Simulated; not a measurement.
# Bi_Sn in SnO2 (P4_2/mnm), charge +1

One charge state (+1) of a substitutional impurity in SnO2 (P4_2/mnm), run in a cell of 72 host atoms with 1 Sn taken out and 1 Bi put in.

Program: an electronic-structure code. Level of theory: plane-wave PAW DFT, r2SCAN; relaxation and single points of a defect supercell at fixed charge in a uniform background. Results are calculated unless marked as measured.

## (1) The structure

The cell holds 72 atoms: 23 Sn, 48 O and 1 Bi. Its edges and angles: a = 9.516 Å, b = 9.516 Å, c = 9.602 Å, α = 90.0°, β = 90.0°, γ = 90.0°. It derives from SnO2 (space group P4_2/mnm). Nearest the centre at fractional (0.500, 0.500, 0.667): Bi68 at 0.00 Å, O71 at 2.06 Å, O18 at 2.06 Å, O28 at 2.07 Å, O45 at 2.07 Å, O34 at 2.07 Å, O51 at 2.07 Å, Sn62 at 3.20 Å. The cell carries charge +1.

As a file:

```xyz
72
Lattice="9.5155 0.0000 0.0000 0.0000 9.5155 0.0000 0.0000 0.0000 9.6020" Properties=species:S:1:pos:R:3 pbc="T T T"
Sn    2.3789    2.3789    1.6003
Sn    0.0000    0.0000    0.0000
O     0.9233    3.8345    1.6003
O     3.8345    0.9233    1.6003
O     1.4556    1.4556    0.0000
O     3.3022    3.3022    0.0000
Sn    2.3789    2.3789    4.8010
Sn    0.0000    0.0000    3.2007
O     0.9233    3.8345    4.8010
O     3.8345    0.9233    4.8010
O     1.4556    1.4556    3.2007
O     3.3022    3.3022    3.2007
Sn    2.3789    2.3789    8.0017
Sn    0.0000    0.0000    6.4014
O     0.9233    3.8345    8.0017
O     3.8345    0.9233    8.0017
O     1.4556    1.4556    6.4014
O     3.3022    3.3022    6.4014
Sn    2.3789    7.1366    1.6003
Sn    0.0000    4.7578    0.0000
O     0.9233    8.5922    1.6003
O     3.8345    5.6810    1.6003
O     1.4556    6.2134    0.0000
O     3.3022    8.0599    0.0000
Sn    2.3789    7.1366    4.8010
Sn    0.0000    4.7578    3.2007
O     0.9233    8.5922    4.8010
O     3.8345    5.6810    4.8010
O     1.4556    6.2134    3.2007
O     3.3022    8.0599    3.2007
Sn    2.3789    7.1366    8.0017
Sn    0.0000    4.7578    6.4014
O     0.9233    8.5922    8.0017
O     3.8345    5.6810    8.0017
O     1.4556    6.2134    6.4014
O     3.3022    8.0599    6.4014
Sn    7.1366    2.3789    1.6003
Sn    4.7578    0.0000    0.0000
O     5.6810    3.8345    1.6003
O     8.5922    0.9233    1.6003
O     6.2134    1.4556    0.0000
O     8.0599    3.3022    0.0000
Sn    7.1366    2.3789    4.8010
Sn    4.7578    0.0000    3.2007
O     5.6810    3.8345    4.8010
O     8.5922    0.9233    4.8010
O     6.2134    1.4556    3.2007
O     8.0599    3.3022    3.2007
Sn    7.1366    2.3789    8.0017
Sn    4.7578    0.0000    6.4014
O     5.6810    3.8345    8.0017
O     8.5922    0.9233    8.0017
O     6.2134    1.4556    6.4014
O     8.0599    3.3022    6.4014
Sn    7.1366    7.1366    1.6003
Sn    4.7578    4.7578    0.0000
O     5.6810    8.5922    1.6003
O     8.5922    5.6810    1.6003
O     6.2134    6.2134    0.0000
O     8.0599    8.0599    0.0000
Sn    7.1366    7.1366    4.8010
Sn    4.7578    4.7578    3.2007
O     5.6810    8.5922    4.8010
O     8.5922    5.6810    4.8010
O     6.2134    6.2134    3.2007
O     8.0599    8.0599    3.2007
Sn    7.1366    7.1366    8.0017
Bi    4.7578    4.7578    6.4014
O     5.6810    8.5922    8.0017
O     8.5922    5.6810    8.0017
O     6.2134    6.2134    6.4014
O     8.0599    8.0599    6.4014
```

The host's dielectric constants go in as inputs: (4.60, 4.60, 4.91) for the electrons alone, (13.48, 13.48, 10.42) with the ions, from a response run on this crystal (DFPT, PBEsol) at that run's own cell.

The cell's shortest repeat is 9.5 Å.

The total moment is held at 2 μB.

## (2) Geometry, r2SCAN

Each atom starts 0.05 Å or so off its site in a random direction: a symmetric start keeps its symmetry, and would miss off-centre moves and Jahn–Teller distortions. Forces are taken at one point at (¼, ¼, ¼). The cell holds 1 electron fewer than the neutral one, with a uniform background that keeps it neutral on the whole. The moment is locked at 2 μB to get this spin state; other moments, where tried, are runs of their own.

File qp1_M2.relax/input.yaml:

```yaml
crystal:
  lattice:
    - [4.75775154, 0.0, 0.0]
    - [0.0, 4.75775154, 0.0]
    - [0.0, 0.0, 3.20068146]
  atoms:
    - { symbol: Sn, position: [0.5, 0.5, 0.5] }
    - { symbol: Sn, position: [0.0, 0.0, 0.0] }
    - { symbol: O, position: [0.19405723, 0.80594277, 0.5] }
    - { symbol: O, position: [0.80594277, 0.19405723, 0.5] }
    - { symbol: O, position: [0.30594277, 0.30594277, 0.0] }
    - { symbol: O, position: [0.69405723, 0.69405723, 0.0] }
  supercell: [2, 2, 3]
  defects: [{ substitution: { at: 67, symbol: Bi } }]
total_charge: 1
basis:
  ecutwfc: 500
  xc_grid: 2
hamiltonian:
  xc: r2scan
  pseudopotentials: { kind: paw, paw: { folder: soft_1 } }
kpoints:
  mp_grid: { grid: [1, 1, 1], shift: [0.25, 0.25, 0.25] }
magnetization:
  spin_polarized: true
  initial_magnetization: 2
  spin_locking: { lock_magnetization: hard }
scf:
  occupations: { method: fixed }
  max_iter: 80
output:
  forces: true
  charged_corrections: { epsilon: [4.6, 4.6, 4.91], static_epsilon: [13.48, 13.48, 10.42] }
relax:
  f_tol: 0.02
  max_steps: 80
  random_displacement: { amplitude: 0.05, seed: 4192 }
checkpoint:
  write: "../qp1_M2.relax.run"
  compress: false
  write_wavefunctions: true
  write_every: 100000
```

Started as:

```sh
$ dft run input.yaml --threads 4 --pin off --max-ram 15073MiB --backend cpu --events-out ev --progress --plain --runs-dir out
```

Numbers of over 12 decimals in the logs are rounded to 6 here.

The log of the run:

```text
[... repeated set-up lines and file paths are left out, and long positions are rounded to six places ...]
Warning: This run holds its total moment fixed (magnetization.spin_locking.lock_magnetization: hard) and mixes its density by anderson or broyden (scf.mixing.algorithm, typed or taken by auto). [...]
Engine: dft, aarch64-unknown-linux-gnu
Pseudopotentials: kind: paw
Pseudopotential: Sn, paw, valence charge 14, recommended cutoff 500 eV (meta_gga), soft_1/Sn.paw
Pseudopotential: O, paw, valence charge 6, recommended cutoff 500 eV (meta_gga), soft_1/O.paw
Pseudopotential: Bi, paw, valence charge 15, recommended cutoff 500 eV (meta_gga), soft_1/Bi.paw
Functional definition: r2SCAN
  parameter k0 = 0.174
  parameter k1 = 0.065
  parameter a1 = 4.9479
  exchange = r2scan_x(k0 = k0, k1 = k1, a1 = a1)
  correlation = r2scan_c
Crystal: 72 atoms, lattice volume = 869.415 Å³
Basis set: ecut = 500 eV, 22119 PW (Γ), exchange–correlation on 144×144×144 points (8 copies of the dense FFT grid, shifted against one another)
Bands: 385, of which v1, the nominal top of the filled ones, is band 312 counted from 1 (311 counted from 0)
Symmetry: 1 space group operations
k-points: 1
Non-local potential: Sn, projectors of the file, l = 0: 2, l = 1: 2, l = 2: 2, l = 3: 1
Non-local potential: O, projectors of the file, l = 0: 2, l = 1: 2, l = 2: 1
Non-local potential: Bi, projectors of the file, l = 0: 2, l = 1: 2, l = 2: 2, l = 3: 1
PAW form: soft (Blöchl's): semilocal exchange-correlation on the pseudo side does not see the compensation charge
PAW frozen core: Sn, regenerated for the run's functional (the file was generated under x = pbe(κ = 0.804, μ = 0.219515), c = pbe(β = 0.066725))
PAW frozen core: O, regenerated for the run's functional (the file was generated under x = pbe(κ = 0.804, μ = 0.219515), c = pbe(β = 0.066725))
PAW frozen core: Bi, regenerated for the run's functional (the file was generated under x = pbe(κ = 0.804, μ = 0.219515), c = pbe(β = 0.066725))
PAW one-centre angular grid: Sn, 590 points (default); XC on 160 Gauss nodes
PAW one-centre angular grid: O, 302 points (default); XC on 160 Gauss nodes
PAW one-centre angular grid: Bi, 590 points (default); XC on 160 Gauss nodes
Initial density: superposition of atomic densities (chi_scale 0.1, normalization cell, long waves kept (reshape's long-wave potential 0.06 eV rms))
Starting moments: Σ|m| = 2 μB on 72 of 72 sites
Initial wavefunctions: pseudopotential atomic-orbital guess
Functional: x = r2scan, c = r2scan; τ floored in thin density (d = 2e-4 eV/Å³)
SCF iter   1: F=—  HF=-178612.767471 eV  |F-HF|=—  |Δ(HF+E_count)|=         —  Δρ=4.23e-2 (↑4.20e-2 ↓4.23e-2)  dr2=5.00e1  dr2_τ=1.53e0  dr2_m=5.35e-2  M=2.000 μB ∫|m|=2.010 μB  β_m=1.20  ethr=3.10e-3  ⟨swp⟩=4.0  Hψ=2458  notcnv=0  defer=140
preconditioner: auto → Resta (q_TF=auto, 2.582 Å⁻¹)  ε∞=3.2  [insulator: Δε(μ)=0.245 eV  Ē_g=21.092 eV  n_scr=250 (ndim 8)  ℏωp=31.5 eV  f_vac=0.000  ε∞_Penn≈3.2]
spin=Collinear: Resta preconditioning applied to the charge; magnetization (m = ρ↑ − ρ↓) channel mixes plain (no charge-response kernel on spin).
SCF iter   2: F=—  HF=-178608.033267 eV  |F-HF|=—  |Δ(HF+E_count)|=    4.73e0  Δρ=2.73e-2 (↑2.73e-2 ↓2.71e-2)  dr2=1.87e1  dr2_τ=1.30e-1  dr2_m=1.03e-2  M=2.000 μB ∫|m|=2.055 μB  β_m=1.20  ethr=3.10e-3  ⟨swp⟩=3.0  Hψ=1461  notcnv=0  defer=139  κ⁻¹=1.0e0(r=1)
SCF iter   3: F=—  HF=-178608.073003 eV  |F-HF|=—  |Δ(HF+E_count)|=   3.97e-2  Δρ=1.38e-2 (↑1.37e-2 ↓1.38e-2)  dr2=3.48e0  dr2_τ=4.66e-2  dr2_m=7.16e-3  M=2.000 μB ∫|m|=2.095 μB  β_m=1.20  ethr=2.99e-3  ⟨swp⟩=3.0  Hψ=1257  notcnv=0  defer=139  κ⁻¹=9.5e-2(r=2)
SCF iter   4: F=—  HF=-178608.344951 eV  |F-HF|=—  |Δ(HF+E_count)|=   2.72e-1  Δρ=6.72e-3 (↑6.72e-3 ↓6.64e-3)  dr2=6.67e-1  dr2_τ=1.69e-2  dr2_m=1.23e-3  M=2.000 μB ∫|m|=2.091 μB  β_m=1.20  ethr=5.58e-4  ⟨swp⟩=3.0  Hψ=1262  notcnv=0  defer=142  κ⁻¹=1.5e-2(r=3)
SCF iter   5: F=—  HF=-178608.432956 eV  |F-HF|=—  |Δ(HF+E_count)|=   8.80e-2  Δρ=1.97e-3 (↑1.73e-3 ↓1.97e-3)  dr2=6.00e-2  dr2_τ=2.29e-3  dr2_m=4.01e-3  M=2.000 μB ∫|m|=2.093 μB  β_m=1.20  ethr=1.07e-4  ⟨swp⟩=3.0  Hψ=1262  notcnv=0  defer=142  κ⁻¹=5.0e-3(r=4)
SCF iter   6: F=—  HF=-178608.454140 eV  |F-HF|=—  |Δ(HF+E_count)|=   2.12e-2  Δρ=1.06e-3 (↑1.02e-3 ↓1.06e-3)  dr2=2.06e-2  dr2_τ=4.83e-4  dr2_m=1.07e-4  M=2.000 μB ∫|m|=2.095 μB  β_m=1.20  ethr=9.62e-6  ⟨swp⟩=2.0  Hψ=788  notcnv=0  defer=142  κ⁻¹=5.8e-4(r=5)
SCF iter   7: F=—  HF=-178608.463534 eV  |F-HF|=—  |Δ(HF+E_count)|=   9.39e-3  Δρ=6.11e-4 (↑5.63e-4 ↓6.11e-4)  dr2=6.14e-3  dr2_τ=1.53e-4  dr2_m=1.50e-4  M=2.000 μB ∫|m|=2.095 μB  β_m=1.20  ethr=3.30e-6  ⟨swp⟩=2.0  Hψ=926  notcnv=0  defer=142  κ⁻¹=1.2e-4(r=6)
SCF iter   8: F=—  HF=-178608.467474 eV  |F-HF|=—  |Δ(HF+E_count)|=   3.94e-3  Δρ=2.70e-4 (↑2.44e-4 ↓2.70e-4)  dr2=9.87e-4  dr2_τ=3.11e-5  dr2_m=2.88e-5  M=2.000 μB ∫|m|=2.095 μB  β_m=1.20  ethr=9.84e-7  ⟨swp⟩=2.0  Hψ=1062  notcnv=0  defer=142  κ⁻¹=6.0e-5(r=7)
SCF iter   9: F=—  HF=-178608.467987 eV  |F-HF|=—  |Δ(HF+E_count)|=   5.12e-4  Δρ=1.12e-4 (↑1.07e-4 ↓1.12e-4)  dr2=2.50e-4  dr2_τ=4.79e-6  dr2_m=1.97e-6  M=2.000 μB ∫|m|=2.095 μB  β_m=1.20  ethr=1.58e-7  ⟨swp⟩=2.0  Hψ=921  notcnv=0  defer=142  κ⁻¹=6.5e-6(r=8)
SCF iter  10: F=—  HF=-178608.467978 eV  |F-HF|=—  |Δ(HF+E_count)|=   8.40e-6  Δρ=4.71e-5 (↑4.57e-5 ↓4.71e-5)  dr2=5.19e-5  dr2_τ=9.64e-7  dr2_m=1.47e-6  M=2.000 μB ∫|m|=2.095 μB  β_m=1.20  ethr=4.00e-8  ⟨swp⟩=2.0  Hψ=1179  notcnv=0  defer=142  κ⁻¹=4.4e-6(r=8)
SCF iter  11: F=—  HF=-178608.467993 eV  |F-HF|=—  |Δ(HF+E_count)|=   1.42e-5  Δρ=1.59e-5 (↑1.51e-5 ↓1.59e-5)  dr2=4.28e-6  dr2_τ=1.50e-7  dr2_m=1.05e-7  M=2.000 μB ∫|m|=2.095 μB  β_m=1.20  ethr=1.60e-9  ⟨swp⟩=2.0  Hψ=2634  notcnv=0  κ⁻¹=4.6e-6(r=8)
SCF iter  12: F=-178608.467995 eV  HF=-178608.467995 eV  |F-HF|=3.72e-7  |Δ(HF+E_count)|=   2.76e-6  Δρ=1.04e-5 (↑1.02e-5 ↓1.04e-5)  dr2=1.39e-6  dr2_τ=6.37e-8  dr2_m=1.89e-8  M=2.000 μB ∫|m|=2.095 μB  ethr=6.87e-10  ⟨swp⟩=3.0  Hψ=1567  notcnv=0
SCF 1 converged in 12 iterations: F = -178608.467995 eV  dr2 = 1.39e-6
  greatest PAW one-centre occupation: 0.996 electrons in one spin orbital (limit 2), on the Sn atom at site 66 (counted from 0), in its partial waves of l = 2
relax step   1: F+E_penalty+E_count = -178608.46799497 eV  Δ(F+E_penalty+E_count) = +0.000e0 eV  max|allowed force component| = 2.424e0 eV/Å  Δτ_max = 0.0000 Å  (12 SCF iters, dr2 threshold 1.00e-5 eV, accepted)
[... the SCF cycles and remarks between the steps are left out from here to the last step ...]
relax step   2: F+E_penalty+E_count = -178610.54531961 eV  Δ(F+E_penalty+E_count) = -2.077e0 eV  max|allowed force component| = 9.135e-1 eV/Å  Δτ_max = 0.1318 Å  (8 SCF iters, dr2 threshold 1.00e-4 eV, accepted)
relax step   3: F+E_penalty+E_count = -178610.91787267 eV  Δ(F+E_penalty+E_count) = -3.726e-1 eV  max|allowed force component| = 3.382e-1 eV/Å  Δτ_max = 0.1013 Å  (7 SCF iters, dr2 threshold 5.22e-5 eV, accepted)
relax step   4: F+E_penalty+E_count = -178610.95063957 eV  Δ(F+E_penalty+E_count) = -3.277e-2 eV  max|allowed force component| = 1.890e-2 eV/Å  Δτ_max = 0.0282 Å  (7 SCF iters, dr2 threshold 1.57e-5 eV, accepted)
iter 1 solved again at ethr=2.59e-10 eV; its pass at ethr=3.10e-3 eV (dr2=1.61e-6 eV) is discarded
SCF iter   1: F=—  HF=-178610.950637 eV  |F-HF|=—  |Δ(HF+E_count)|=         —  Δρ=9.67e-6 (↑9.61e-6 ↓9.67e-6)  dr2=1.61e-6  dr2_τ=4.60e-8  dr2_m=2.63e-8  M=2.000 μB ∫|m|=2.241 μB  β_m=1.20  ethr=2.59e-10  ⟨swp⟩=1.0  Hψ=1930  notcnv=0  defer=136
SCF iter   2: F=—  HF=-178610.950639 eV  |F-HF|=—  |Δ(HF+E_count)|=   1.14e-6  Δρ=6.99e-6 (↑6.96e-6 ↓6.99e-6)  dr2=8.75e-7  dr2_τ=2.16e-8  dr2_m=8.40e-10  M=2.000 μB ∫|m|=2.241 μB  β_m=1.20  ethr=2.58e-10  ⟨swp⟩=1.5  Hψ=940  notcnv=0  defer=136  κ⁻¹=1.0e0(r=1)
SCF iter   3: F=—  HF=-178610.950640 eV  |F-HF|=—  |Δ(HF+E_count)|=   1.25e-6  Δρ=3.37e-6 (↑3.37e-6 ↓3.35e-6)  dr2=2.46e-7  dr2_τ=4.63e-9  dr2_m=1.39e-9  M=2.000 μB ∫|m|=2.241 μB  β_m=1.20  ethr=1.40e-10  ⟨swp⟩=2.0  Hψ=1228  notcnv=0  defer=136  κ⁻¹=1.2e-1(r=2)
SCF iter   4: F=-178610.950640 eV  HF=-178610.950640 eV  |F-HF|=8.85e-9  |Δ(HF+E_count)|=   3.12e-7  Δρ=1.48e-6 (↑1.48e-6 ↓1.46e-6)  dr2=5.67e-8  dr2_τ=5.15e-10  dr2_m=7.12e-10  M=2.000 μB ∫|m|=2.241 μB  ethr=1.60e-11  ⟨swp⟩=4.0  Hψ=2222  notcnv=0
SCF 5 converged in 4 iterations: F = -178610.950640 eV  dr2 = 5.67e-8
relax step   5: F+E_penalty+E_count = -178610.95064018 eV  Δ(F+E_penalty+E_count) = -6.091e-7 eV  max|allowed force component| = 1.879e-2 eV/Å  Δτ_max = 0.0000 Å  (4 SCF iters, accepted)
NSCF: frozen V_eff on 1 k-points
the band table was solved once a step of the walk had ended and its energy, with any forces and stress, was formed, with the checks that follow a solve (3344 applications of the Hamiltonian). They found nothing against the state; [...]
iter 1 solved again at ethr=9.07e-12 eV; its pass at ethr=3.10e-3 eV (dr2=5.66e-8 eV) is discarded
SCF iter   1: F=—  HF=-178610.950640 eV  |F-HF|=—  |Δ(HF+E_count)|=         —  Δρ=1.48e-6 (↑1.48e-6 ↓1.46e-6)  dr2=5.68e-8  dr2_τ=5.15e-10  dr2_m=7.14e-10  M=2.000 μB ∫|m|=2.241 μB  β_m=1.20  ethr=9.07e-12  ⟨swp⟩=1.0  Hψ=2138  notcnv=0
SCF iter   2: F=-178610.950640 eV  HF=-178610.950640 eV  |F-HF|=7.36e-9  |Δ(HF+E_count)|=   5.82e-9  Δρ=1.06e-6 (↑1.06e-6 ↓1.06e-6)  dr2=3.22e-8  dr2_τ=2.14e-10  dr2_m=2.17e-11  M=2.000 μB ∫|m|=2.241 μB  ethr=9.07e-12  ⟨swp⟩=2.0  Hψ=1402  notcnv=0
SCF 6 converged in 2 iterations: F = -178610.950640 eV  dr2 = 3.22e-8
NSCF: frozen V_eff on 1 k-points
the band table was solved once a step of the walk had ended and its energy, with any forces and stress, was formed, with the checks that follow a solve (2450 applications of the Hamiltonian). They found nothing against the state; [...]
SCF converged after 2 iterations
Stability not checked: this state was not tested for a lower state beside it, because the mixer in use, unlike msr1, does not test its closes by its own steps (another_mixer; see scf.mixing.algorithm and scf.lower_state_search)
Magnetization: 2.0000 μB (313.0000 up, 311.0000 down)
Absolute magnetization: 2.2353 μB (∫|ρ↑−ρ↓|, with the PAW one-centre terms)
Spin contamination: 0.0031 ħ² per cell (⟨S²⟩ above its minimum at these occupations)
Per-site moments (μB) at R_I (Å): [(-0.000491932, 0.848157), (-0.000483238, 0.844719), (0.030271, 0.848157), [... 69 left out ...]
Free energy (F): -178610.950640 eV
Harris-Foulkes:  -178610.950640 eV  (|F-HF|=7.36e-9)
Internal energy: -178610.950640 eV  (E = F + TS)
E sigma→0 (E₀):  -178610.950640 eV
Fermi energy:    9.626071 (↑ 10.372224, ↓ 8.556865) eV
--- Per-component energies (eV) ---
  E_band       = -1896.276292
  E_kinetic    = 12331.796088
  E_local      = -38410.274510  (includes V_loc(G=0)·N_el)
  E_nonlocal   = 6242.312227
  E_hartree    = 17385.655052
  E_xc         = -6172.113652
  E_vxc        = -6955.714840  (∫ρ·V_xc dr)
  E_paw        = -119811.463112  (= ΣΔE_a)
  E_vpaw       = -10312.343326  (= ΣTr[D̂ρ^β])
  E_aug_tail   = 0.014967  (compensation charges beyond the density's cutoff)
  E_vtau       = 436.623806  (kinetic-family band-sum trace: ∫τ·v_τ [+ j·A + Jᵃ·Aᵃ] dr)
  E_ewald      = -50193.132276
  E_core_change = 16.254575  (= ΣΔE_core)
  E_smearing   = -0.000000  (= −TS)
  E_closure    = -0.000000  (closes the sum)
  E_deformation_potential = 17.741396  (in the stress; not in F)
  Σ components = -178610.950640   (vs F -178610.950640, Δ=0.00e0)
--- Forces (eV/Å), atoms counted from 1 ---
  atom   1  Sn     0.00391706     0.00078665    -0.00064329
  atom   2  Sn    -0.00434204    -0.00125988     0.00485517
  [... 15 atoms left out ...]
  atom  18  O     -0.00958747    -0.00189031     0.00706518
  [... 9 atoms left out ...]
  atom  28  O     -0.00276043     0.01035659    -0.01402030
  [... 5 atoms left out ...]
  atom  34  O     -0.01275685     0.00581910     0.01361833
  [... 10 atoms left out ...]
  atom  45  O      0.00828239    -0.00628296    -0.00814654
  [... 5 atoms left out ...]
  atom  51  O      0.00344821    -0.00451136     0.00837390
  [... 1 atom left out ...]
  atom  53  O     -0.00960952    -0.00521829     0.00046068
  [... 2 atoms left out ...]
  atom  56  Sn     0.00707830     0.00081504    -0.01877054
  [... 5 atoms left out ...]
  atom  62  Sn    -0.00048097    -0.00804886     0.01452164
  [... 5 atoms left out ...]
  atom  68  Bi     0.00402399     0.00189218     0.00010893
  [... 2 atoms left out ...]
  atom  71  O      0.00414375    -0.00394673    -0.00167790
  [... 1 atom left out ...]
  max |Σ_I F_I| component: 1.44e-3 eV/Å
--- Charged-cell corrections in eV (Makov–Payne, q = +1.000 e, ε = [13.480, 13.480, 10.420]) ---
  F (periodic)     = -178610.950640  (uncorrected; the corrections below are reported, never added to it)
  E_corr1          = +0.171879  (monopole, q²α_M/2ε̄L, of the cell on which ε is isotropic)
  F Makov-Payne    = -178610.778761  (F + E_corr1; no measured alignment; for a localised charge, not one spread in a band: unchecked)
  no potential alignment in this run, which stands beside a crystal: run the host's input off dft write-host-input, and read the two finished runs by dft place-levels (neither reads a slab, a wire or a sheet, whose cell leaves a vacuum)
--- Band table (eV) ---
  k-point 0 ↑: bands = ["-13.4642", "-13.4244", "-13.0781", "-12.9766", [... 377 left out ...] "21.0302", "21.0603", "21.0811", "21.1277"]
  k-point 0 ↓: bands = ["-13.3498", "-13.3117", "-12.9143", "-12.8015", [... 377 left out ...] "21.0497", "21.0885", "21.1061", "21.1530"]
--- Relaxed structure (5 steps of the walk, 5 accepted, 0 SCFs on fresh bases) ---
  F+E_penalty+E_count = -178610.95064018 eV   max|allowed force component| = 1.879e-2 eV/Å
  atoms:
    - { symbol: Sn, position: [0.250818, 0.251256, 0.167367] }
    - { symbol: Sn, position: [0.000154, 0.000510, 0.001552] }
    [... 15 atoms left out ...]
    - { symbol: O, position: [0.339688, 0.339855, 0.667321] }
    [... 9 atoms left out ...]
    - { symbol: O, position: [0.399203, 0.601538, 0.489108] }
    [... 5 atoms left out ...]
    - { symbol: O, position: [0.399011, 0.601305, 0.845615] }
    [... 10 atoms left out ...]
    - { symbol: O, position: [0.601454, 0.399549, 0.488776] }
    [... 5 atoms left out ...]
    - { symbol: O, position: [0.601053, 0.399106, 0.845934] }
    [... 1 atom left out ...]
    - { symbol: O, position: [0.652006, 0.155286, 0.667337] }
    [... 2 atoms left out ...]
    - { symbol: Sn, position: [0.500056, 0.500475, 0.004241] }
    [... 5 atoms left out ...]
    - { symbol: Sn, position: [0.500139, 0.500600, 0.330505] }
    [... 5 atoms left out ...]
    - { symbol: Bi, position: [0.500372, 0.500280, 0.667362] }
    [... 2 atoms left out ...]
    - { symbol: O, position: [0.660555, 0.661272, 0.667281] }
    [... 1 atom left out ...]
```

Run time: 5.9 min. Hardware: 4 threads of Arm Neoverse V1, shared host; peak memory 5 GiB.

Relaxation path:

```tsv
step	energy less that of the first step (eV)	largest force component (eV/Å)
1	0.0000	2.4243
2	-2.0773	0.9135
3	-2.4499	0.3382
4	-2.4826	0.0189
5	-2.4826	0.0188
```

The atoms that moved most (Å, from the sites as typed, ahead of the random displacement, the mean shift of all atoms taken out):

```tsv
atom	dx	dy	dz	length
O51	0.037	-0.041	0.115	0.127
O45	0.041	-0.037	-0.114	0.127
O34	-0.039	0.036	0.112	0.124
O28	-0.037	0.038	-0.111	0.123
O71	0.071	0.074	-0.001	0.103
O18	-0.071	-0.073	0.000	0.102
Sn61	0.032	0.033	-0.014	0.048
Sn67	0.032	0.032	0.014	0.047
```

The largest force component ends at 0.0188 eV/Å, within the tolerance of 0.02 eV/Å. The energy fell by 2.48 eV, counted from the randomly displaced start.

Neighbours of Bi68 at the end:

```tsv
atom	distance (Å)
O18	2.161
O71	2.161
O34	2.187
O45	2.187
O28	2.187
O51	2.187
Sn62	3.235
Sn56	3.235
```

(Continued in part 2 of 2.)

[Logs are printed without paths, hosts, clocks, repeated set-up lines and the standing remarks that a program may print on its own settings, such as how far it seeks lower states.]

[Hosts, paths, dates, database ids (printed as entryN), source tags and the programs' standing remarks are cut or masked in the printed files.]

[A defect's name tells the site on which it was built; relaxed atoms can leave that site.]

[For some hosts the program warned that the k-mesh of the response run may be too coarse for force constants and the static dielectric constant; such warnings are not shown here.]
